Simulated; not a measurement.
# V_O-H (0) in a 72-atom cell of SiO2 (P3_121), part 2 of 2

Aim: the structure, spin and electronic states of V_O-H in SiO2 (P3_121) with charge 0. The model is a cell of 72 host atoms with 1 O taken out and 1 H put in.

Plane-wave PAW DFT, r2SCAN; relaxation and single points of a defect supercell.

So far. Step 2 (Geometry, r2SCAN): Neighbours of the added atoms: H72: Si29 1.50, Si10 2.04, O34 2.52 Å.

### 3. Single point on the relaxed structure

Level of this step: plane-wave PAW DFT, r2SCAN; single point of a neutral defect supercell on the structure relaxed with r2SCAN; PAW set soft_1.

Defect states can disperse in a cell of this size, so the energy is taken again at a 2×2×2 shifted mesh, on the relaxed structure. This run also reports how far each state near the gap is spread, and the spin density at the nuclei.

The sampling is now a 2×2×2 shifted mesh.

File q0_M1.point/input.yaml:

```yaml
crystal:
  checkpoint: "../q0_M1.relax.run"
  host: checkpoint
basis:
  ecutwfc: 500
  xc_grid: 2
hamiltonian:
  xc: r2scan
  pseudopotentials: { kind: paw, paw: { folder: soft_1 } }
kpoints:
  mp_grid: { grid: [2, 2, 2], shift: [0.5, 0.5, 0.5] }
magnetization:
  spin_polarized: true
  initial_magnetization: 1
  spin_locking: { lock_magnetization: hard }
scf:
  occupations: { method: fermi_dirac, width: 0.01 }
  max_iter: 60
output:
  forces: true
  eigenvalues: true
  charged_corrections:
    epsilon: [2.49, 2.49, 2.52]
    static_epsilon: [4.64, 4.64, 4.86]
    defect_position: [0.293394, 0.427913, 0.558959]
  eigenstates: { localisation: true }
  populations: true
  efg: {}
checkpoint:
  read: "../q0_M1.relax.run"
  write: "../q0_M1.point.run"
  compress: false
  write_wavefunctions: false
  write_every: 100000
```

Command:

```
$ dft run input.yaml --threads 8 --pin off --max-ram 15073MiB --backend cpu --events-out ev --progress --plain --runs-dir out
```

Numbers of over 12 decimals in the logs are rounded to 6 here.

What it wrote:

```text
[...]
crystal.checkpoint: the structure is that of <dir>, a `relax` run, at its step 8: its result, under r2scan at a charge of 0 e; 72 atoms read, 0 with a starting moment; crystal.structure_sha256 for this input is
[...]
Crystal: 72 atoms, lattice volume = 908.797 Å³
Basis set: ecut = 500 eV, 23025 PW (Γ), exchange–correlation on 144×144×160 points (8 copies of the dense FFT grid, shifted against one another)
Bands: 262, of which v1, the nominal top of the filled ones, is band 190 counted from 1 (189 counted from 0)
Symmetry: 1 space group operations
[...]
k-points: 4 of 8 (time reversal used)
[...]
Stability of the state it starts from, as read at its close in the collinear treatment: not read, because the mixer in use, unlike msr1, does not test its closes by its own steps (another_mixer); its run was given moments
Starting moments: Σ|m| = 1 μB on 72 of 72 sites; this step starts from the density that it was given
[...]
SCF iter   5: F=-42165.229579 eV  HF=-42165.229579 eV  |F-HF|=8.82e-9  |Δ(HF+E_count)|=   3.81e-8  Δρ=1.19e-6 (↑1.17e-6 ↓1.19e-6)  dr2=4.14e-8  dr2_τ=3.42e-10  dr2_m=3.23e-10  M=1.000 μB ∫|m|=1.090 μB  ethr=2.64e-11  ⟨swp⟩=8.8  Hψ=8769  notcnv=0
SCF 1 converged in 5 iterations: F = -42165.229579 eV  dr2 = 4.14e-8
[...]
this state was not tested for a lower state beside it, because the mixer in use, unlike msr1, does not test its closes by its own steps (another_mixer; see scf.mixing.algorithm and scf.lower_state_search)
SCF converged after 5 iterations
Magnetization: 1.0000 μB (190.0000 up, 189.0000 down)
Absolute magnetization: 1.0933 μB (∫|ρ↑−ρ↓|, with the PAW one-centre terms)
[...]
Per-site moments (μB) at R_I (Å): [(4.009188021144303e-6, 0.665717), (0.000113627, 0.664724), (4.994658017806982e-5, 0.663657), [... 69 left out ...]
Free energy (F): -42165.229579 eV
[...]
Internal energy: -42165.229579 eV  (E = F + TS)
E sigma→0 (E₀):  -42165.229579 eV
Fermi energy:    6.806340 (↑ 7.341710, ↓ 4.921474) eV
[...]
--- Forces (eV/Å), atoms counted from 1 ---
  atom   1  Si    -0.00038166     0.00057082    -0.00185826
  atom   2  Si    -0.01091855    -0.00576250    -0.00678072
  [... 1 atom left out ...]
  atom   4  O      0.00485756     0.00596029     0.00708016
  [... 4 atoms left out ...]
  atom   9  O      0.00236768    -0.00452532    -0.00679016
  atom  10  Si     0.01132750    -0.00148231     0.01077730
  [... 3 atoms left out ...]
  atom  14  O     -0.00510086     0.00970204     0.00454185
  atom  15  O     -0.00778847     0.00209342    -0.00596849
  [... 13 atoms left out ...]
  atom  29  Si     0.00154965    -0.00522914    -0.00175966
  [... 3 atoms left out ...]
  atom  33  O     -0.01034071     0.00630271    -0.00147070
  atom  34  O      0.00429946    -0.00406183    -0.00416913
  [... 9 atoms left out ...]
  atom  44  O      0.00399610     0.00113122     0.00020641
  [... 27 atoms left out ...]
  atom  72  H      0.00317009     0.00216788    -0.00912854
  max |Σ_I F_I| component: 1.54e-3 eV/Å
--- PAW observables at the nuclei: V_zz in 10²¹ V/m², potentials from the cell's mean, atoms counted from 1 ---
  [... 6 lines on atoms farther from the defect left out ...]
  atom   4  O  V_zz =    +8.392552   η = 0.4083   by run symmetry: allowed
            electrostatic potential = -619.251059 V   contact ρ = 2153.256533 e/Å³   contact ρ_s (e/Å³): all electrons +0.666056, valence +0.755488
  [... 8 lines on atoms farther from the defect left out ...]
  atom   9  O  V_zz =    +8.617133   η = 0.2277   by run symmetry: allowed
[...]
atom  10  Si V_zz =    -2.432807   η = 0.2651   by run symmetry: allowed
[...]
atom  14  O  V_zz =    +8.772115   η = 0.2200   by run symmetry: allowed
[...]
atom  15  O  V_zz =    +8.864738   η = 0.1856   by run symmetry: allowed
[...]
atom  29  Si V_zz =    -2.574319   η = 0.4858   by run symmetry: allowed
[...]
atom  33  O  V_zz =    +8.424669   η = 0.2662   by run symmetry: allowed
[...]
atom  34  O  V_zz =    +8.484816   η = 0.2278   by run symmetry: allowed
[...]
atom  44  O  V_zz =    +9.038891   η = 0.2513   by run symmetry: allowed
[...]
atom  72  H  V_zz =    +1.137429   η = 0.0593   by run symmetry: allowed
[...]
--- Band table (eV; the first three rows and the last of 8) ---
[...]
[... further k-points left out ...]
--- Löwdin populations: 72 sites ---
  site symbol       q [e]    m [muB]
     0     Si      2.1985     0.0002
     1     Si      2.2081     0.0037
  [... 1 atom left out ...]
     3      O      6.7748     0.0557
  [... 4 atoms left out ...]
     8      O      6.7829     0.0436
     9     Si      2.6139     0.6282
  [... 3 atoms left out ...]
    13      O      6.7849     0.0075
    14      O      6.7807     0.0256
  [... 13 atoms left out ...]
    28     Si      2.4462     0.1407
  [... 3 atoms left out ...]
    32      O      6.7845     0.0198
    33      O      6.7889     0.0123
  [... 9 atoms left out ...]
    43      O      6.7929    -0.0004
  [... 27 atoms left out ...]
    71      H      1.1558    -0.0373
  spilling = 0.013735 (of n_electrons = 379.000000)
```

The job ended after 1.8 min (8 threads of Arm Neoverse V2, shared host; peak memory 10 GiB; 13 min of CPU time).

Under r2SCAN at a 2×2×2 shifted mesh the largest force component on this structure is 0.01 eV/Å.

From eigenstates.tsv, first k-point; energies on the run's zero. The participation number counts the atoms that a state is spread over, of 72; bands count from 0.

```csv
spin,band,energy (eV),occupation,participation,largest share on,share
down,183,1.750,1.00,34.3,O15,0.07
down,184,1.791,1.00,29.7,O60,0.08
down,185,1.827,1.00,29.3,O5,0.08
down,186,1.843,1.00,33.8,O67,0.06
down,187,1.890,1.00,40.1,O50,0.04
down,188,1.913,1.00,40.1,O16,0.05
down,189,7.953,0.00,5.3,Si10,0.35
down,190,9.412,0.00,62.8,H72,0.03
down,191,9.938,0.00,39.3,H72,0.09
down,192,10.143,0.00,55.4,H72,0.04
down,193,10.372,0.00,50.4,O58,0.04
up,184,1.787,1.00,27.5,O60,0.08
up,185,1.820,1.00,26.7,O5,0.09
up,186,1.839,1.00,31.6,O67,0.07
up,187,1.879,1.00,40.4,O50,0.05
up,188,1.899,1.00,40.2,O16,0.05
up,189,5.681,1.00,4.8,Si10,0.37
up,190,9.348,0.00,59.0,H72,0.05
up,191,9.789,0.00,24.6,H72,0.14
up,192,10.031,0.00,34.3,H72,0.11
up,193,10.284,0.00,43.4,H72,0.08
up,194,10.366,0.00,47.1,O58,0.05
```

Under r2SCAN at the first k-point of a 2×2×2 shifted mesh, the highest filled state is spin up, spread over 5 of 72 atoms, and the lowest empty one, 2.27 eV above it, is spin down, spread over 5 of 72 atoms.

Valence electrons by atom (Löwdin), nearest atoms first, with the excess over far atoms of the same element, which can also hold differences between inequivalent host sites (the log counts sites from 0):

```csv
atom,distance from the centre (Å),electrons,excess
H72,0.36,1.156,-
Si10,1.71,2.614,0.414
Si29,1.85,2.446,0.247
O15,2.55,6.781,-0.011
O34,2.76,6.789,-0.002
O4,2.79,6.775,-0.017
O14,2.79,6.785,-0.006
O9,2.86,6.783,-0.008
```

The largest moments in the atoms' spheres: Si10 0.10, O4 0.05, O9 0.05, O15 0.03, Si29 0.03, O33 0.02 μB.

Isotropic hyperfine couplings from the contact spin densities (Fermi contact term with core polarisation, no dipolar part), the largest:

```csv
atom,isotope,distance from the centre (Å),contact spin density (e/Å³),A (MHz)
Si10,29Si,1.71,10.0,-1319.9
Si29,29Si,1.85,3.10,-408.9
O9,17O,2.86,1.18,-105.9
O15,17O,2.55,0.837,-75.2
O4,17O,2.79,0.666,-59.8
H72,1H,0.36,-0.0476,-31.5
Si37,29Si,4.36,0.202,-26.6
Si12,29Si,4.05,0.189,-24.9
O34,17O,2.76,0.254,-22.8
O33,17O,2.87,0.231,-20.7
```

From the caveats of place-levels on the r2SCAN run of this state at a 2×2×2 shifted mesh, each cut to its opening words:

- charge 0 (1 μB): its displacements don't fall off away from the defect: farther atoms stand 0.035 Å off the host's places
- charge 0 (1 μB): flagged: stability check not made

### 4. Outcome

```json
{"charge": "0", "total moment": "1.00 μB, locked in the input", "energy gained in the first finished relaxation of this state as set up": "3.39 eV, from the start as set up", "largest displacement from the places given at the start": "0.29 Å", "atoms nearest to the centre": "H 0.36, Si 1.71, Si 1.85, O 2.55, O 2.76, O 2.79, O 2.79 Å", "highest filled state at the first k-point": "spin up, spread over 5 of 72 atoms", "lowest empty state at the first k-point": "2.27 eV above it, spin down, spread over 5 of 72 atoms", "largest contact hyperfine coupling": "-1320 MHz (29Si, Si10)"}
```

**Reading.** At charge 0 the cell relaxes by 3.39 eV from its start (a figure that depends in part on that start) in its first finished relaxation; after the last one (r2SCAN) atoms stand up to 0.29 Å from the places given at the start; at the first k-point the highest filled state is spread over 5 of 72 atoms and the lowest empty one lies 2.27 eV above it. place-levels (r2SCAN) holds charge 0 at 1 μB, and puts (+1/0) at 4.11 eV above the valence top, with a gap of 6.60 eV. The energy fell by 3.390 eV from the randomly displaced start; against the sites as typed, O9 ends farthest off, by 0.29 Å, once the mean shift is taken out. Keep in mind: r2SCAN makes the gap too small and tends to spread out bound carriers.

[Logs are printed without paths, hosts, clocks, repeated set-up lines and the standing remarks that a program may print on its own settings, such as how far it seeks lower states.]

[Hosts, paths, dates, database ids (printed as entryN), source tags and the programs' standing remarks are cut or masked in the printed files.]

[A defect's name tells the site on which it was built; relaxed atoms can leave that site.]

[For some hosts the program warned that the k-mesh of the response run may be too coarse for force constants and the static dielectric constant; such warnings are not shown here.]
